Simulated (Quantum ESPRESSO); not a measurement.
## LiTaO3 (R3c): modes at Γ and the response to a field

Aim: the zone-centre modes of LiTaO3 (R3c).

Program: Quantum ESPRESSO 7.5. Level of theory: DFT LDA, scalar-relativistic, plane waves, PseudoDojo norm-conserving pseudopotentials. Results are calculated unless marked as measured.

## (1) Set-up

The structure is trigonal, space group R3c (No. 161). Conventional cell: a = 5.154 Å, b = 5.154 Å, c = 13.783 Å, α = 90.00°, β = 90.00°, γ = 120.00°. Li has 6 O at 2.04 to 2.31 Å nearest. Nearest to Ta lie 6 O at 1.91 to 2.07 Å. Nearest to O lie 2 Ta at 1.91 to 2.07 Å and 2 Li at 2.04 to 2.31 Å. Farther neighbours and most contacts between anions are not listed.

## (2) A first look

A cheap run with smearing and empty bands tells whether the crystal has a gap, which decides between fixed occupations and smearing later on.

The input, probe.in:

```
 &control
    calculation='scf',
    prefix='x',
    outdir='./tmp',
    pseudo_dir='./pseudo',
    tprnfor=.true.,
    tstress=.true.,
    verbosity='high',
 /
 &system
    ibrav=0,
    nat=10,
    ntyp=3,
    ecutwfc=84.0,
    occupations='smearing',
    smearing='gaussian',
    degauss=0.01,
 /
 &electrons
    conv_thr=1.0d-07,
    mixing_beta=0.7,
    electron_maxstep=100,
 /
ATOMIC_SPECIES
 Li      6.9400  Li.upf
 Ta    180.9479  Ta.upf
 O      15.9990  O.upf
CELL_PARAMETERS angstrom
     2.577000000    1.487831644    4.594333333
    -2.577000000    1.487831644    4.594333333
     0.000000000   -2.975663287    4.594333333
ATOMIC_POSITIONS crystal
 Li     0.280800000   0.280800000   0.280800000
 Li     0.780800000   0.780800000   0.780800000
 Ta     0.000900000   0.000900000   0.000900000
 Ta     0.500900000   0.500900000   0.500900000
 O      0.119270000   0.363700000   0.726430000
 O      0.726430000   0.119270000   0.363700000
 O      0.363700000   0.726430000   0.119270000
 O      0.226430000   0.863700000   0.619270000
 O      0.863700000   0.619270000   0.226430000
 O      0.619270000   0.226430000   0.863700000
K_POINTS automatic
 6 6 6 0 0 0
```

Launch:

```sh
> OMP_NUM_THREADS=1 mpirun -n 4 pw.x -nk 4 -in probe.in > probe.out
```

Log:

```text
[banners, grids, parts of the stress and lines that vanish by symmetry left out]
Program PWSCF v.7.5
     Message from routine setup:
     using ibrav=0 with symmetry is DISCOURAGED, use correct ibrav instead
[...]
kinetic-energy cutoff     =      84.0000  Ry
     charge density cutoff     =     336.0000  Ry
     scf convergence threshold =      1.0E-07
[...]
Exchange-correlation= SLA  PW   NOGX NOGC
                           (   1   4   0   0   0   0   0)
[...]
6 Sym. Ops. (no inversion) found ( 3 have fractional translation)
[...]
(     0          1          0      )
                  (     0          0          1      )
[...]
(  0.0000000  1.0000000  0.0000000 )
                  ( -0.0000000 -0.0000000  1.0000000 )
[...]
(     0          0          1      )
[...]
convergence has been achieved in  10 iterations
[...]
atom    1 type  1   force =     0.00000000   -0.00000000    0.00234432
     atom    2 type  1   force =     0.00000000   -0.00000000    0.00234432
     atom    3 type  2   force =    -0.00000000    0.00000000   -0.00392227
     atom    4 type  2   force =     0.00000000   -0.00000000   -0.00392227
     atom    5 type  3   force =     0.00800252   -0.00367386    0.00052599
     atom    6 type  3   force =    -0.00081961    0.00876732    0.00052599
     atom    7 type  3   force =    -0.00718292   -0.00509346    0.00052599
     atom    8 type  3   force =     0.00718292   -0.00509346    0.00052599
     atom    9 type  3   force =    -0.00800252   -0.00367386    0.00052599
     atom   10 type  3   force =     0.00081961    0.00876732    0.00052599
[...]
Total force =     0.022553     Total SCF correction =     0.000057
[...]
total   stress  (Ry/bohr**3)                   (kbar)     P=      -84.11
[...]
XML data file, charge density, pseudopotentials, collected wavefunctions

   JOB DONE.

[key lines of the parts left out:]
!    total energy              =    -488.33369977 Ry
the Fermi energy is    10.0882 ev
```

Elapsed: 66 s, on 4 MPI ranks of Arm Neoverse V1, shared host.

This step gave:

```yaml
volume_per_atom: 10.57 Å³
pressure: -8.410 GPa
gap_on_the_k_mesh: 3.796 eV
```

A gap of 3.8 eV opens on this mesh, so the crystal is taken as an insulator; the start stands at -8.4 GPa.

## (3) Relaxing the cell and atoms

The relaxation runs at a cutoff a fifth above that of the response, since stress converges more slowly with the basis than frequencies do. Forces and stress are brought to rest with tight thresholds.

relax.in, as its differences from probe.in of step 2:

```diff
@@ -1,3 +1,3 @@
  &control
-    calculation='scf',
+    calculation='vc-relax',
     prefix='x',
@@ -7,3 +7,5 @@
     tstress=.true.,
-    verbosity='high',
+    forc_conv_thr=2.0d-05,
+    etot_conv_thr=1.0d-07,
+    nstep=40,
  /
@@ -13,11 +15,15 @@
     ntyp=3,
-    ecutwfc=84.0,
-    occupations='smearing',
-    smearing='gaussian',
-    degauss=0.01,
+    ecutwfc=101,
+    occupations='fixed',
+    nbnd=36,
  /
  &electrons
-    conv_thr=1.0d-07,
+    conv_thr=1.0d-11,
     mixing_beta=0.7,
     electron_maxstep=100,
+ /
+ &ions
+ /
+ &cell
+    press_conv_thr=0.2,
  /
@@ -43,2 +49,2 @@
 K_POINTS automatic
- 6 6 6 0 0 0
+ 3 3 3 0 0 0
```

Launch:

```sh
> OMP_NUM_THREADS=1 mpirun -n 4 pw.x -nk 4 -in relax.in > relax.out
```

Log:

```text
[banners, grids, parts of the stress and lines that vanish by symmetry left out]
[banner, memory and clock lines left out]
Program PWSCF v.7.5

[...]
kinetic-energy cutoff     =     101.0000  Ry
     charge density cutoff     =     404.0000  Ry
     scf convergence threshold =      1.0E-11
[...]
energy convergence thresh.=      1.0E-07
     force convergence thresh. =      2.0E-05
     press convergence thresh. =      2.0E-01
     Exchange-correlation= SLA  PW   NOGX NOGC
                           (   1   4   0   0   0   0   0)
[...]
6 Sym. Ops. (no inversion) found ( 3 have fractional translation)
[...]
number of k points=     6
[...]
End of self-consistent calculation
[...]
highest occupied, lowest unoccupied level (ev):     7.1782   10.9926
!    total energy              =    -488.33353118 Ry
[...]
convergence has been achieved in  18 iterations
[...]
atom    1 type  1   force =     0.00000000   -0.00000000    0.00235114
     atom    2 type  1   force =     0.00000000   -0.00000000    0.00235114
     atom    3 type  2   force =     0.00000000    0.00000000   -0.00297334
     atom    4 type  2   force =     0.00000000    0.00000000   -0.00297334
     atom    5 type  3   force =     0.00799969   -0.00375388    0.00020740
     atom    6 type  3   force =    -0.00074889    0.00880488    0.00020740
     atom    7 type  3   force =    -0.00725080   -0.00505099    0.00020740
     atom    8 type  3   force =     0.00725080   -0.00505099    0.00020740
     atom    9 type  3   force =    -0.00799969   -0.00375388    0.00020740
     atom   10 type  3   force =     0.00074889    0.00880488    0.00020740
     Total force =     0.022305     Total SCF correction =     0.000000
[...]
total   stress  (Ry/bohr**3)                   (kbar)     P=      -83.83
[...]
number of bfgs steps    =   0
[...]
CELL_PARAMETERS (angstrom)
[...]
ATOMIC_POSITIONS (crystal)
Li               0.2808902685        0.2808902685        0.2808902685
Li               0.7808902685        0.7808902685        0.7808902685
Ta               0.0007858432        0.0007858432        0.0007858432
Ta               0.5007858432        0.5007858432        0.5007858432
[...]
New effective cutoffs (rho, wfc):  415.79  104.00
[...]
End of self-consistent calculation
[...]
highest occupied, lowest unoccupied level (ev):     7.7363   11.7368
!    total energy              =    -488.34023741 Ry
[...]
convergence has been achieved in  10 iterations
[...]
atom    1 type  1   force =    -0.00000000   -0.00000000    0.00258588
     atom    2 type  1   force =    -0.00000000   -0.00000000    0.00258588
     atom    3 type  2   force =     0.00000000    0.00000000   -0.01412833
     atom    4 type  2   force =    -0.00000000    0.00000000   -0.01412833
[...]
Total force =     0.041000     Total SCF correction =     0.000001
[...]
total   stress  (Ry/bohr**3)                   (kbar)     P=       22.01
[...]
number of bfgs steps    =   1
[...]
CELL_PARAMETERS (angstrom)
[...]
ATOMIC_POSITIONS (crystal)
[...]
New effective cutoffs (rho, wfc):  413.90  103.49
[...]
End of self-consistent calculation
[...]
highest occupied, lowest unoccupied level (ev):     7.6512   11.5722
!    total energy              =    -488.34143169 Ry
[...]
convergence has been achieved in   9 iterations
[...]
convergence has been achieved in   9 iterations
[...]
Total force =     0.001496     Total SCF correction =     0.000000
[...]
total   stress  (Ry/bohr**3)                   (kbar)     P=       -0.02
[...]
number of bfgs steps    =  14
[...]
highest occupied, lowest unoccupied level (ev):     7.8158   11.7461
!    total energy              =    -488.34266042 Ry
[...]
convergence has been achieved in   7 iterations
[...]
Total force =     0.001148     Total SCF correction =     0.000001
[...]
total   stress  (Ry/bohr**3)                   (kbar)     P=        0.18
[...]
number of bfgs steps    =  15
[...]
highest occupied, lowest unoccupied level (ev):     7.8142   11.7422
!    total energy              =    -488.34266272 Ry
[...]
convergence has been achieved in   6 iterations
[...]
Total force =     0.000610     Total SCF correction =     0.000003
[...]
total   stress  (Ry/bohr**3)                   (kbar)     P=        0.22
[...]
number of bfgs steps    =  16
[...]
highest occupied, lowest unoccupied level (ev):     7.8117   11.7379
!    total energy              =    -488.34266361 Ry
[...]
convergence has been achieved in   6 iterations
[...]
number of bfgs steps    =  17
[...]
highest occupied, lowest unoccupied level (ev):     7.8101   11.7352
!    total energy              =    -488.34266393 Ry
[...]
convergence has been achieved in   6 iterations
[...]
number of bfgs steps    =  18
[...]
New effective cutoffs (rho, wfc):  418.98  104.79
[...]
highest occupied, lowest unoccupied level (ev):     7.8096   11.7343
!    total energy              =    -488.34266403 Ry
[...]
convergence has been achieved in   6 iterations
[...]
number of bfgs steps    =  19
[...]
CELL_PARAMETERS (angstrom)
[...]
ATOMIC_POSITIONS (crystal)
[...]
New effective cutoffs (rho, wfc):  418.99  104.80
[...]
End of self-consistent calculation
[...]
highest occupied, lowest unoccupied level (ev):     7.8097   11.7342
!    total energy              =    -488.34266405 Ry
[...]
convergence has been achieved in   6 iterations
[...]
Total force =     0.000044     Total SCF correction =     0.000000
[...]
total   stress  (Ry/bohr**3)                   (kbar)     P=       -0.02
[...]
bfgs converged in  21 scf cycles and  20 bfgs steps
[...]
End of BFGS Geometry Optimization
     Final enthalpy           =    -488.3426640535 Ry
     File ./tmp/x.bfgs deleted, as requested
[...]
CELL_PARAMETERS (angstrom)
[...]
ATOMIC_POSITIONS (crystal)
[...]
O                0.8695642883        0.6141180884        0.2243187257
O                0.6141180884        0.2243187257        0.8695642883
[...]
Final scf calculation at the relaxed structure.
[...]
kinetic-energy cutoff     =     101.0000  Ry
     charge density cutoff     =     404.0000  Ry
     scf convergence threshold =      1.0E-13
[...]
press convergence thresh. =      2.0E-01
     Exchange-correlation= SLA  PW   NOGX NOGC
                           (   1   4   0   0   0   0   0)
[...]
6 Sym. Ops. (no inversion) found ( 3 have fractional translation)
[...]
number of k points=     6
[...]
End of self-consistent calculation
[...]
highest occupied, lowest unoccupied level (ev):     7.8097   11.7342
!    total energy              =    -488.34264174 Ry
[...]
convergence has been achieved in  18 iterations
[...]
atom    9 type  3   force =     0.00000114    0.00001394    0.00000548
     atom   10 type  3   force =     0.00001150   -0.00000796    0.00000548
     Total force =     0.000044     Total SCF correction =     0.000000
[...]
total   stress  (Ry/bohr**3)                   (kbar)     P=       -0.03
[...]
XML data file, charge density, pseudopotentials, collected wavefunctions
```

Wall time 9.7 min (4 MPI ranks); 39 min of CPU time.

Step by step:

```csv
step,energy less that of the first step (eV),largest force (eV/Å),pressure (GPa),volume (Å³)
1,0.0000,0.2273,-8.38,105.69
2,-0.0912,0.3738,2.20,101.24
3,-0.1075,0.1715,-0.24,101.91
4,-0.1130,0.0924,-0.49,101.73
5,-0.1168,0.0974,-0.26,101.32
6,-0.1191,0.0942,-0.07,101.01
7,-0.1217,0.0830,0.08,100.66
8,-0.1229,0.0463,0.08,100.54
9,-0.1232,0.0288,0.03,100.58
10,-0.1234,0.0289,-0.01,100.62
11,-0.1236,0.0283,-0.03,100.63
12,-0.1237,0.0267,-0.04,100.63
13,-0.1239,0.0233,-0.04,100.62
14,-0.1241,0.0217,-0.02,100.58
15,-0.1242,0.0162,0.00,100.56
16,-0.1242,0.0106,0.02,100.55
17,-0.1242,0.0062,0.02,100.55
18,-0.1243,0.0019,0.01,100.57
19,-0.1243,0.0009,0.00,100.58
20,-0.1243,0.0009,0.00,100.59
21,-0.1243,0.0005,0.00,100.59
22,-0.1240,0.0005,0.00,100.59
```

```csv
"conventional cell, symmetrised",before,after,change
a (Å),5.154,5.059,-1.8 %
b (Å),5.154,5.059,-1.8 %
c (Å),13.783,13.612,-1.2 %
volume (Å³/atom),10.57,10.06,-4.8 %
```

The atoms that moved most (Å, as changes of fractional coordinates times the final cell):

```csv
atom,dx,dy,dz,length
Li1,0.000,0.000,0.039,0.039
Li2,0.000,0.000,0.039,0.039
O5,-0.028,0.007,-0.006,0.029
O9,0.028,0.007,-0.006,0.029
O7,0.020,0.021,-0.006,0.029
O8,-0.020,0.021,-0.006,0.029
O6,0.008,-0.028,-0.006,0.029
O10,-0.008,-0.028,-0.006,0.029
```

The last row of the table of steps is pw.x's closing run on a basis chosen anew for the final cell, so its energy can jump.

Numbers from this step:

```yaml
volume_per_atom: 10.06 Å³
pressure: -0.003333 GPa
gap_on_the_k_mesh: 3.924 eV
```

The volume changes by -4.8 % from the cell with which this run began.

## (4) Self-consistent run for the response

Perturbation theory inherits every error of the wavefunctions, so the threshold is set near the limit of the arithmetic. With a gap, occupations are fixed, which also allows the response to an electric field.

The input, scf.in:

```
 &control
    calculation='scf',
    prefix='x',
    outdir='./tmp',
    pseudo_dir='./pseudo',
    tprnfor=.true.,
    tstress=.true.,
 /
 &system
    ibrav=0,
    nat=10,
    ntyp=3,
    ecutwfc=84.0,
    occupations='fixed',
    nbnd=36,
 /
 &electrons
    conv_thr=1.0d-12,
    mixing_beta=0.7,
    electron_maxstep=100,
 /
ATOMIC_SPECIES
 Li      6.9400  Li.upf
 Ta    180.9479  Ta.upf
 O      15.9990  O.upf
CELL_PARAMETERS angstrom
     2.529719383    1.460534167    4.537339894
    -2.529719383    1.460534167    4.537339894
     0.000000000   -2.921068334    4.537339894
ATOMIC_POSITIONS crystal
 Li     0.283667008   0.283667008   0.283667008
 Li     0.783667008   0.783667008   0.783667008
 Ta    -0.000568110  -0.000568110  -0.000568110
 Ta     0.499431890   0.499431890   0.499431890
 O      0.114118088   0.369564288   0.724318726
 O      0.724318726   0.114118088   0.369564288
 O      0.369564288   0.724318726   0.114118088
 O      0.224318726   0.869564288   0.614118088
 O      0.869564288   0.614118088   0.224318726
 O      0.614118088   0.224318726   0.869564288
K_POINTS automatic
 3 3 3 0 0 0
```

Launch:

```sh
> OMP_NUM_THREADS=1 mpirun -n 4 pw.x -nk 4 -in scf.in > scf.out
```

Log:

```text
[banners, grids, parts of the stress and lines that vanish by symmetry left out]
[banner, memory and clock lines left out]
Program PWSCF v.7.5

[...]
kinetic-energy cutoff     =      84.0000  Ry
     charge density cutoff     =     336.0000  Ry
     scf convergence threshold =      1.0E-12
[...]
Exchange-correlation= SLA  PW   NOGX NOGC
                           (   1   4   0   0   0   0   0)
[...]
6 Sym. Ops. (no inversion) found ( 3 have fractional translation)
[...]
number of k points=     6
[...]
End of self-consistent calculation
[...]
highest occupied, lowest unoccupied level (ev):     7.8097   11.7342
!    total energy              =    -488.34244553 Ry
[...]
convergence has been achieved in  22 iterations
[...]
atom    1 type  1   force =     0.00000000    0.00000000    0.00000117
     atom    2 type  1   force =     0.00000000   -0.00000000    0.00000117
     atom    3 type  2   force =    -0.00000000   -0.00000000   -0.00002060
     atom    4 type  2   force =     0.00000000    0.00000000   -0.00002060
     atom    5 type  3   force =    -0.00000893    0.00001727    0.00000648
     atom    6 type  3   force =    -0.00001049   -0.00001636    0.00000648
     atom    7 type  3   force =     0.00001942   -0.00000090    0.00000648
     atom    8 type  3   force =    -0.00001942   -0.00000090    0.00000648
     atom    9 type  3   force =     0.00000893    0.00001727    0.00000648
     atom   10 type  3   force =     0.00001049   -0.00001636    0.00000648
     Total force =     0.000058     Total SCF correction =     0.000000
[...]
total   stress  (Ry/bohr**3)                   (kbar)     P=       -0.36
[...]
XML data file, charge density, pseudopotentials, collected wavefunctions
```

Run time: 35 s. Hardware: 4 MPI ranks.

Numbers from this step:

```
pressure : -0.03633 GPa
```

The cell stands at -0.036 GPa, close enough for phonons.

(Continued in part 2 of 3.)

[Host names and launcher messages were left out of these logs when they were recorded.]

[Logs are printed without paths, hosts, clocks, repeated set-up lines and the standing remarks that a program may print on its own settings, such as how far it seeks lower states.]

[Hosts, paths, dates, database ids (printed as entryN), source tags and the programs' standing remarks are cut or masked in the printed files.]
